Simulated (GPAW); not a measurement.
Planning a run of GPAW 26.7.0 on Cs2AgBiBr6 (Fm-3m). The input:

```python
import json
import numpy as np
from gpaw.mpi import world
from ase import Atoms
from gpaw import GPAW, PW, FermiDirac

atoms = Atoms(['Cs', 'Cs', 'Ag', 'Bi', 'Br', 'Br', 'Br', 'Br', 'Br', 'Br'],
    cell=[[0.0000000000, 5.6161000000, 5.6161000000],
      [5.6161000000, 0.0000000000, 5.6161000000],
      [5.6161000000, 5.6161000000, 0.0000000000]],
    scaled_positions=[[0.2500000000, 0.2500000000, 0.2500000000],
      [0.7500000000, 0.7500000000, 0.7500000000],
      [0.5000000000, 0.5000000000, 0.5000000000],
      [0.0000000000, 0.0000000000, 0.0000000000],
      [0.2505500000, 0.7494500000, 0.2505500000],
      [0.2505500000, 0.7494500000, 0.7494500000],
      [0.7494500000, 0.2505500000, 0.7494500000],
      [0.7494500000, 0.2505500000, 0.2505500000],
      [0.2505500000, 0.2505500000, 0.7494500000],
      [0.7494500000, 0.7494500000, 0.2505500000]],
    pbc=(True, True, True))
calc = GPAW(mode=PW(450),
    xc='LDA',
    kpts={'size': (4, 4, 4), 'gamma': True},
    occupations=FermiDirac(0.001),
    nbands=-11,
    convergence={'density': 1e-6, 'bands': -3},
    maxiter=100,
    txt='gs.txt')
atoms.calc = calc
res = {'energy': atoms.get_potential_energy()}
kpts = calc.get_ibz_k_points()
res['kpts'] = kpts
res['eigenvalues'] = [calc.get_eigenvalues(kpt=k) for k in range(len(kpts))]
res['n_electrons'] = calc.get_number_of_electrons()
calc.write('gs.gpw')

if world.rank == 0:
    with open('result.json', 'w') as f:
        json.dump(res, f, default=lambda x: x.tolist())
```

```sh
mpirun -n 4 gpaw python run.py
```

**Question.** Estimate wall time and host memory on 4 MPI ranks of Arm Neoverse V1, shared host.

It took 66 s; on shared hardware allow 33 s to 2.2 min. Peak host memory was 1.2 GiB.

[Paths, hosts, dates, memory and timing lines, banners, echoed tables and standing remarks are left out of the program output.]

[Logs are printed without paths, hosts, clocks, repeated set-up lines and the standing remarks that a program may print on its own settings, such as how far it seeks lower states.]

[Runs of the session that timed out or met a known fault of the program may be left out.]

[Hosts, paths, dates, database ids (printed as entryN), source tags and the programs' standing remarks are cut or masked in the printed files.]
